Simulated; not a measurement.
# O_i (8-fold void) (0) in a 72-atom cell of SiO2 (P3_221), part 3 of 3

Wanted: the geometry of O_i (8-fold void) at charge 0 in SiO2 (P3_221), and the states that it brings. We take a cell of 72 host atoms with 1 O put in.

Plane-wave PAW DFT, PBEsol; relaxation and single points of a defect supercell.

So far. Step 2 (Geometry, PBEsol): After 80 cycles the residual stands at 0.18, against 1.7 at cycle 41 and a least value of 0.030. The cap of 80 cycles in the input ended the loop. Step 3 (Relaxing the atoms): Among the atoms that came to bonding distance: Si1–O73 1.66 Å (from 2.79); O4–O73 1.45 Å (from 2.28).

### 4. Single point

Level of this step: plane-wave PAW DFT, PBEsol; single point of a neutral defect supercell on the structure relaxed with PBEsol.

The relaxed structure is kept and the sampling changed to a 2×2×2 shifted mesh. This run also reports how far each state near the gap is spread.

The sampling is now a 2×2×2 shifted mesh.

q0.point/input.yaml

```yaml
crystal:
  checkpoint: "../q0.relax_smeared.run"
  host: checkpoint
basis:
  ecutwfc: 420
  xc_grid: 2
hamiltonian:
  xc: pbesol
kpoints:
  mp_grid: { grid: [2, 2, 2], shift: [0.5, 0.5, 0.5] }
scf:
  occupations: { method: fermi_dirac, width: 0.01 }
  max_iter: 80
output:
  forces: true
  eigenvalues: true
  charged_corrections:
    epsilon: [2.49, 2.49, 2.52]
    static_epsilon: [4.62, 4.62, 4.85]
    defect_position: [1.0, 0.173757, 0.416667]
  eigenstates: { localisation: true }
  populations: true
  band_densities: [{ bands: [v1, v1] }, { bands: [c1, c1] }]
  write_density: true
  write_potential: true
  volumetric_format: npy
checkpoint:
  read: "../q0.relax_smeared.run"
  write: "../q0.point.run"
  compress: false
  write_wavefunctions: false
  write_every: 100000
```

On the command line:

```bash
> dft run input.yaml --threads 8 --pin off --max-ram 22609MiB --backend cpu --events-out ev --progress --plain --runs-dir out
```

Numbers of over 12 decimals in the logs are rounded to 6 here.

The log of the run:

```text
[...]
crystal.checkpoint: the structure is that of <dir>, a `relax` run, at its step 20: its result, under pbesol at a charge of 0 e; 73 atoms read, 0 with a starting moment; crystal.structure_sha256 for this input is
[...]
Crystal: 73 atoms, lattice volume = 922.944 Å³
Basis set: ecut = 420 eV, 18049 PW (Γ), exchange–correlation on 144×144×150 points (8 copies of the dense FFT grid, shifted against one another)
Bands: 268, of which v1, the nominal top of the filled ones, is band 195 counted from 1 (194 counted from 0)
Symmetry: 1 space group operations
[...]
k-points: 4 of 8 (time reversal used)
[...]
Stability of the state it starts from, as read at its close in the unpolarized treatment: not read negative (Ritz values of 1 − χ₀K, real part plus size of imaginary part, from 1.1 to 1.5, by its mixing steps under no symmetry)
[...]
iter 1 solved again at ethr=3.00e-7 eV; its pass at ethr=3.10e-3 eV (dr2=1.17e-3 eV) is discarded
[...]
SCF iter   4: F=-42474.843197 eV  HF=-42474.843197 eV  |F-HF|=1.76e-8  |Δ(HF+E_count)|=   3.85e-8  Δρ=3.28e-6  dr2=9.16e-8  ethr=2.56e-11  ⟨swp⟩=11.5  Hψ=7623  notcnv=0
SCF 1 converged in 4 iterations: F = -42474.843197 eV  dr2 = 9.16e-8
[...]
SCF converged after 4 iterations
Free energy (F): -42474.843197 eV
[...]
Internal energy: -42474.843197 eV  (E = F + TS)
E sigma→0 (E₀):  -42474.843197 eV
Fermi energy:    5.703412 eV
[...]
--- Forces (eV/Å), atoms counted from 1 ---
  atom   1  Si     0.00062295     0.01258969     0.01769570
  atom   2  Si    -0.00292018    -0.00299433     0.00035700
  [... 1 atom left out ...]
  atom   4  O      0.00417835    -0.00343102     0.00446906
  [... 2 atoms left out ...]
  atom   7  O     -0.00419237     0.00237063     0.00545493
  [... 3 atoms left out ...]
  atom  11  Si    -0.00270228    -0.00652085    -0.00284236
  [... 3 atoms left out ...]
  atom  15  O      0.00419586    -0.00131604    -0.00481518
  [... 23 atoms left out ...]
  atom  39  Si     0.00024847     0.00098560    -0.00106432
  [... 3 atoms left out ...]
  atom  43  O     -0.00152641     0.00040722     0.00318532
  [... 1 atom left out ...]
  atom  45  O     -0.00228461    -0.00572613     0.00509503
  [... 7 atoms left out ...]
  atom  53  O     -0.00145185    -0.00077856    -0.00045688
  [... 5 atoms left out ...]
  atom  59  O      0.00048781    -0.00039605     0.00005463
  [... 13 atoms left out ...]
  atom  73  O     -0.00809722     0.00059250    -0.00943216
  max |Σ_I F_I| component: 2.04e-4 eV/Å
--- Band table (eV) ---
[...]
[... further k-points left out ...]
--- Löwdin populations: 73 sites ---
  site symbol       q [e]
     0     Si      2.2428
     1     Si      2.2305
  [... 1 atom left out ...]
     3      O      6.3799
  [... 2 atoms left out ...]
     6      O      6.7693
  [... 3 atoms left out ...]
    10     Si      2.2327
  [... 3 atoms left out ...]
    14      O      6.7728
  [... 23 atoms left out ...]
    38     Si      2.2444
  [... 3 atoms left out ...]
    42      O      6.7669
  [... 1 atom left out ...]
    44      O      6.7625
  [... 7 atoms left out ...]
    52      O      6.7706
  [... 5 atoms left out ...]
    58      O      6.7712
  [... 13 atoms left out ...]
    72      O      6.4028
  spilling = 0.013604 (of n_electrons = 390.000000)
--- Band densities, each state counted as filled ---
  window                                       electrons  max residual (eV)  cut levels
  bands: [v1, v1]                               2.000000             3.2e-9           0
  bands: [c1, c1]                               2.000000             1.3e-4           0
```

Run time: 46 s. Hardware: 8 threads of Arm Neoverse V2, shared host; peak memory 4.4 GiB; 5.7 min of CPU time.

Under PBEsol at a 2×2×2 shifted mesh the largest force component on this structure is 0.02 eV/Å.

From eigenstates.tsv, first k-point; energies on the run's zero. The participation number counts the atoms that a state is spread over, of 73; bands count from 0.

| spin | band | energy (eV) | occupation | participation | largest share on | share |
| --- | --- | --- | --- | --- | --- | --- |
| both | 189 | 2.257 | 2.00 | 29.6 | O53 | 0.08 |
| both | 190 | 2.271 | 2.00 | 31.0 | O24 | 0.07 |
| both | 191 | 2.299 | 2.00 | 36.2 | O61 | 0.06 |
| both | 192 | 2.338 | 2.00 | 24.8 | O41 | 0.10 |
| both | 193 | 2.708 | 2.00 | 4.0 | O4 | 0.35 |
| both | 194 | 3.268 | 2.00 | 3.1 | O4 | 0.42 |
| both | 195 | 8.135 | 0.00 | 3.3 | O4 | 0.40 |
| both | 196 | 8.926 | 0.00 | 68.9 | O44 | 0.02 |
| both | 197 | 9.590 | 0.00 | 65.9 | O14 | 0.02 |
| both | 198 | 9.629 | 0.00 | 66.0 | O33 | 0.02 |
| both | 199 | 9.794 | 0.00 | 68.7 | O43 | 0.02 |

Under PBEsol at the first k-point of a 2×2×2 shifted mesh, the highest filled state is spread over 3 of 73 atoms, and the lowest empty one, 4.87 eV above it, is spread over 3 of 73 atoms.

Valence electrons by atom (Löwdin), nearest atoms first, with the excess over far atoms of the same element, which can also hold differences between inequivalent host sites (the log counts sites from 0):

| atom | distance from the centre (Å) | electrons | excess |
| --- | --- | --- | --- |
| O73 | 1.54 | 6.403 | -0.370 |
| O53 | 2.27 | 6.771 | -0.002 |
| O7 | 2.27 | 6.769 | -0.003 |
| O59 | 2.32 | 6.771 | -0.002 |
| O15 | 2.38 | 6.773 | 0.000 |
| Si11 | 2.48 | 2.233 | -0.002 |
| Si39 | 2.58 | 2.244 | 0.010 |
| O4 | 2.63 | 6.380 | -0.393 |

Smooth density of the highest filled band in the ac plane at fractional y = 0.174, through the centre, with atoms of Si and O within 0.45 Å of it.

Values in units of 1e-2 Å⁻³, 13 rows by 16 columns, each cell a mean:
```
0.0 0.1 0.1 0.1 0.0 0.0 0.0 0.0 0.0 0.0 0.0 0.0 0.0 0.0 0.0 0.0
0.0 0.0 0.0 0.3 0.4 0.1 0.0 0.0 0.0 0.0 0.0 0.0 0.0 0.0 0.0 0.0
0.0 0.0 0.0 0.1 0.1 0.0 0.0 0.0 0.0 0.0 0.0 0.0 0.0 0.0 0.0 0.0
0.0 0.0 0.0 0.0 0.0 0.0 0.0 0.0 0.0 0.0 0.0 0.0 0.0 0.0 0.0 0.0
0.0 0.1 0.1 0.0 0.0 0.0 0.0 0.0 0.0 0.1 0.0 0.0 0.0 0.0 0.0 0.0
0.0 0.0 0.0 0.0 0.0 0.0 0.0 0.0 0.0 0.1 0.1 0.0 0.0 0.0 0.0 0.0
0.0 0.0 0.0 0.0 0.0 0.0 0.0 0.0 0.0 0.0 0.0 0.0 0.0 0.0 0.0 0.0
0.3 0.0 0.0 0.1 0.0 0.0 0.0 0.0 0.0 0.0 0.1 0.3 0.9 0.1 0.5 0.9
0.8 0.1 0.0 0.2 0.1 0.0 0.0 0.0 0.0 0.0 0.0 0.3 0.7 0.3 2.9 5.5
1.4 0.8 0.1 0.0 0.0 0.0 0.0 0.0 0.0 0.0 0.0 0.0 0.0 0.2 1.3 1.4
0.8 0.7 0.9 0.1 0.0 0.0 0.0 0.0 0.0 0.0 0.0 0.0 0.0 0.0 0.1 0.2
0.1 3.9 4.6 0.1 0.0 0.0 0.0 0.0 0.0 0.0 0.0 0.0 0.0 0.0 0.0 0.1
0.1 2.0 2.5 0.3 0.0 0.0 0.0 0.0 0.0 0.0 0.0 0.0 0.0 0.0 0.0 0.0
```
Columns run along a (9.9 Å), rows up along c (10.9 Å). Atoms in or near the plane, at fractional coordinates: Si at (0.98, 0.16), O at (0.12, 0.10), O at (0.21, 0.39), O at (0.13, 0.61), O at (0.21, 0.89), O at (0.63, 0.10), O at (0.71, 0.38), O at (0.62, 0.60), O at (0.71, 0.90).

Smooth density of the lowest empty band in the ac plane at fractional y = 0.174, through the centre, with atoms of Si and O within 0.45 Å of it.

Ten steps, logarithmic in the rise over the least value, from '_' (0.00 Å⁻³) to '@' (0.18 Å⁻³), each cell a mean:
```
______....______________________________________________
________________________________________________________
________________________________________________________
________________________________________________________
________________________________________________________
________________________________________________________
________________________________________________________
________________________________________________________
________________________________________________________
________________________________________________________
________________________________________________________
________________________________________________________
________________________________________________________
::....____..__....__________________________________....
====--..__----..__________________________________::--==
%%**++--__..::__________________________________..--++##
@@%%**==::______________________________________..==##@@
@@%%##==::..______________________________________--##@@
@@%%**==::________________________________________..++%%
****==..____________________________________________::==
....--++==..________________________________________..::
__..--++--______________________________________________
______....______________________________________________
______..::..____________________________________________
```
Columns run along a (9.9 Å), rows up along c (10.9 Å). Atoms in or near the plane, at fractional coordinates: Si at (0.98, 0.16), O at (0.12, 0.10), O at (0.21, 0.39), O at (0.13, 0.61), O at (0.21, 0.89), O at (0.63, 0.10), O at (0.71, 0.38), O at (0.62, 0.60), O at (0.71, 0.90).

Valence density in the ac plane at fractional y = 0.174, through the centre, with atoms of Si and O within 0.45 Å of it. It is the smooth field of the valence electrons, not physical close to the nuclei.

Ten steps, logarithmic in the rise over the least value, from '_' (0.0 e/Å³) to '@' (6.6 e/Å³), each cell a mean:
```
____..::--==++++--::....________..::--++++++==::....____
______::==**####++--..____________::==**%%##++--..______
______::==##@@%%**--..____________::==##%%%%**--..______
______..--**####++::....__________..--++****==::....____
..______..------::::::::::::..______..::----::..::::::::
::..______........::--====--::..____________....--====--
--::::....______..::--++++==--::......________::--++++==
--==++++==::..____::--======--========::..____::--====--
==++##%%##++::....::--------==**##%%##==::....::--------
==**%%@@%%++--::::::--------==**@@@@%%**--::::----------
::==**##**==--::::::--::::::--++##%%##++--::----==--::::
....::----------::::::........::--======----------::....
____..::--==++++--::..__________..::--==++==--::....____
______::==##%%##++--..____________::==**##**++::..______
......::++%%@@@@**--..____________::==##%%%%**--........
--::..::==##%%##++--......________..--**##**++::..::::--
==::....::--==--::::::::::::..______..--==--::....::--==
==::..______......::--====--::..________........::--====
----::....______..::==++++==--::::....________..::--====
--====++==::..__..::--======--====++==::..____..------::
==**%%%%##++::....::--------==**##%%##++::....::------::
==**@@@@@@**--::::----------==**%%@@%%++--::::--====----
--++##%%##++--::::------::::::==**##**++--::----==----::
..::--======--------::::......::--====----------::::....
```
Columns run along a (9.9 Å), rows up along c (10.9 Å). Atoms in or near the plane, at fractional coordinates: Si at (0.98, 0.16), O at (0.12, 0.10), O at (0.21, 0.39), O at (0.13, 0.61), O at (0.21, 0.89), O at (0.63, 0.10), O at (0.71, 0.38), O at (0.62, 0.60), O at (0.71, 0.90).

### 5. Summary of results

```json
{
  "charge": "0",
  "total moment": "none, the run has no spin polarisation",
  "energy gained in the first finished relaxation of this state as set up": "5.59 eV, from the start as set up",
  "largest displacement from the places given at the start": "1.54 Å",
  "neighbours of O73": "O 1.45, Si 1.66, Si 2.41, O 2.44, O 2.67, O 2.75, O 2.80 Å",
  "highest filled state at the first k-point": "spread over 3 of 73 atoms",
  "lowest empty state at the first k-point": "4.87 eV above it, spread over 3 of 73 atoms"
}
```

**Reading.** At charge 0 the cell relaxes by 5.59 eV from its start (a figure that depends in part on that start) in its first finished relaxation; after the last one (PBEsol) atoms stand up to 1.54 Å from the places given at the start; at the first k-point the highest filled state is spread over 3 of 73 atoms and the lowest empty one lies 4.87 eV above it. The energy fell by 5.590 eV from the randomly displaced start; against the sites as typed, O73 ends farthest off, by 1.54 Å, once the mean shift is taken out. O73 ends 1.54 Å from where it was put, so the defect's name tells the start alone. Fixed occupations did not converge here, and a width of 0.01 eV did. Keep in mind: PBEsol makes the gap too small and tends to spread out bound carriers.

[Logs are printed without paths, hosts, clocks, repeated set-up lines and the standing remarks that a program may print on its own settings, such as how far it seeks lower states.]

[Hosts, paths, dates, database ids (printed as entryN), source tags and the programs' standing remarks are cut or masked in the printed files.]

[A defect's name tells the site on which it was built; relaxed atoms can leave that site.]

[For some hosts the program warned that the k-mesh of the response run may be too coarse for force constants and the static dielectric constant; such warnings are not shown here.]
